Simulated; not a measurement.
## HfO2 (Fm-3m): pressure against volume, fitted and tested on a withheld row

System: HfO2 (Fm-3m), 2 O and 1 Hf in the cell. From the study “HfO2 (Fm-3m): zone-centre modes under pressure”.

Method: DFT PBEsol, scalar-relativistic, plane waves, PAW; PAW set soft_1. Settings shared by all rows: cutoff 420 eV. Spin-orbit coupling is left out, which can matter for the heavy elements here. The PAW files were made for PBE; the program adapts parts of them to the functional of the run, but their partial waves stay those of PBE, an approximation that was not tested in this session. Only the zone centre was solved, so an instability at another wavevector cannot show here.

Each row is one cell with its response, relaxed at fixed volume as far as symmetry leaves anything free; energies are extrapolated to zero smearing, and E0 is that at rest; shape and atoms are relaxed in each cell where symmetry leaves them free.

The table, with one value held back:

```csv
volume (Å³/atom),pressure (GPa)
9.6276,34.80
9.8415,26.30
10.055,18.66
10.269,11.77
10.483,?
10.59,2.72
10.697,0.00
10.911,-5.02
11.125,-9.56
11.339,-13.63
```

Q: What pressure should the row at volume = 10.483 Å³/atom hold? Fit a suitable law to the other rows.

**Law.** The bulk modulus is B = −dP/d ln V, and it changes with volume, so the pressure is fitted as a parabola in u = ln(V/10.59). In symbols, P = c0 + c1 u + c2 u², with pressure in GPa.

**Fit.** Least squares on 9 rows gives c0 = 2.6842, c1 = -278.676 and c2 = 602.862.

```csv
volume (Å³/atom),u,computed,fit,computed − fit
9.6276,-0.095276,34.80,34.708,0.092
9.8415,-0.073302,26.30,26.351,-0.051
10.055,-0.05184,18.66,18.751,-0.091
10.269,-0.030781,11.77,11.833,-0.063
10.59,0,2.72,2.684,0.036
10.697,0.010053,0.00,-0.056,0.056
10.911,0.029861,-5.02,-5.100,0.080
11.125,0.049285,-9.56,-9.586,0.026
11.339,0.068338,-13.63,-13.545,-0.085
```

At V = 10.59, where u = 0, the slope gives B = −dP/d ln V = 279 GPa. The fit crosses zero pressure at u = 0.00984, V = 10.69 Å³/atom.

**Prediction.** At volume = 10.483 Å³/atom, u = -0.010155, so the law predicts 5.576 GPa. The computed value is 5.58 GPa, within one unit of its last digit of the prediction. The row lies between fitted rows, so this is an interpolation. The miss is of the size of the rounding of the printed values.

Measured cost of this study's runs, whether or not they are used above (PBEsol, HfO2, 3 atoms, cutoff 420 eV), all on 4 threads of AMD EPYC 7B13 (Zen 3), shared host:

| run | k-mesh | runs | wall time |
| --- | --- | --- | --- |
| cell relaxation | 6×6×6 | 1 | 2.2 s |
| cell relaxation | 8×8×8 | 2 | 1.7 to 2.6 s each |
| DFPT phonons and Raman tensors | 8×8×8 | 1 | 2.4 min |
| SCF | 8×8×8 | 9 | 0.6 to 0.9 s each |
| DFPT phonons | 8×8×8 | 9 | 9.6 to 12 s each |

[Logs are printed without paths, hosts, clocks, repeated set-up lines and the standing remarks that a program may print on its own settings, such as how far it seeks lower states.]

[Hosts, paths, dates, database ids (printed as entryN), source tags and the programs' standing remarks are cut or masked in the printed files.]
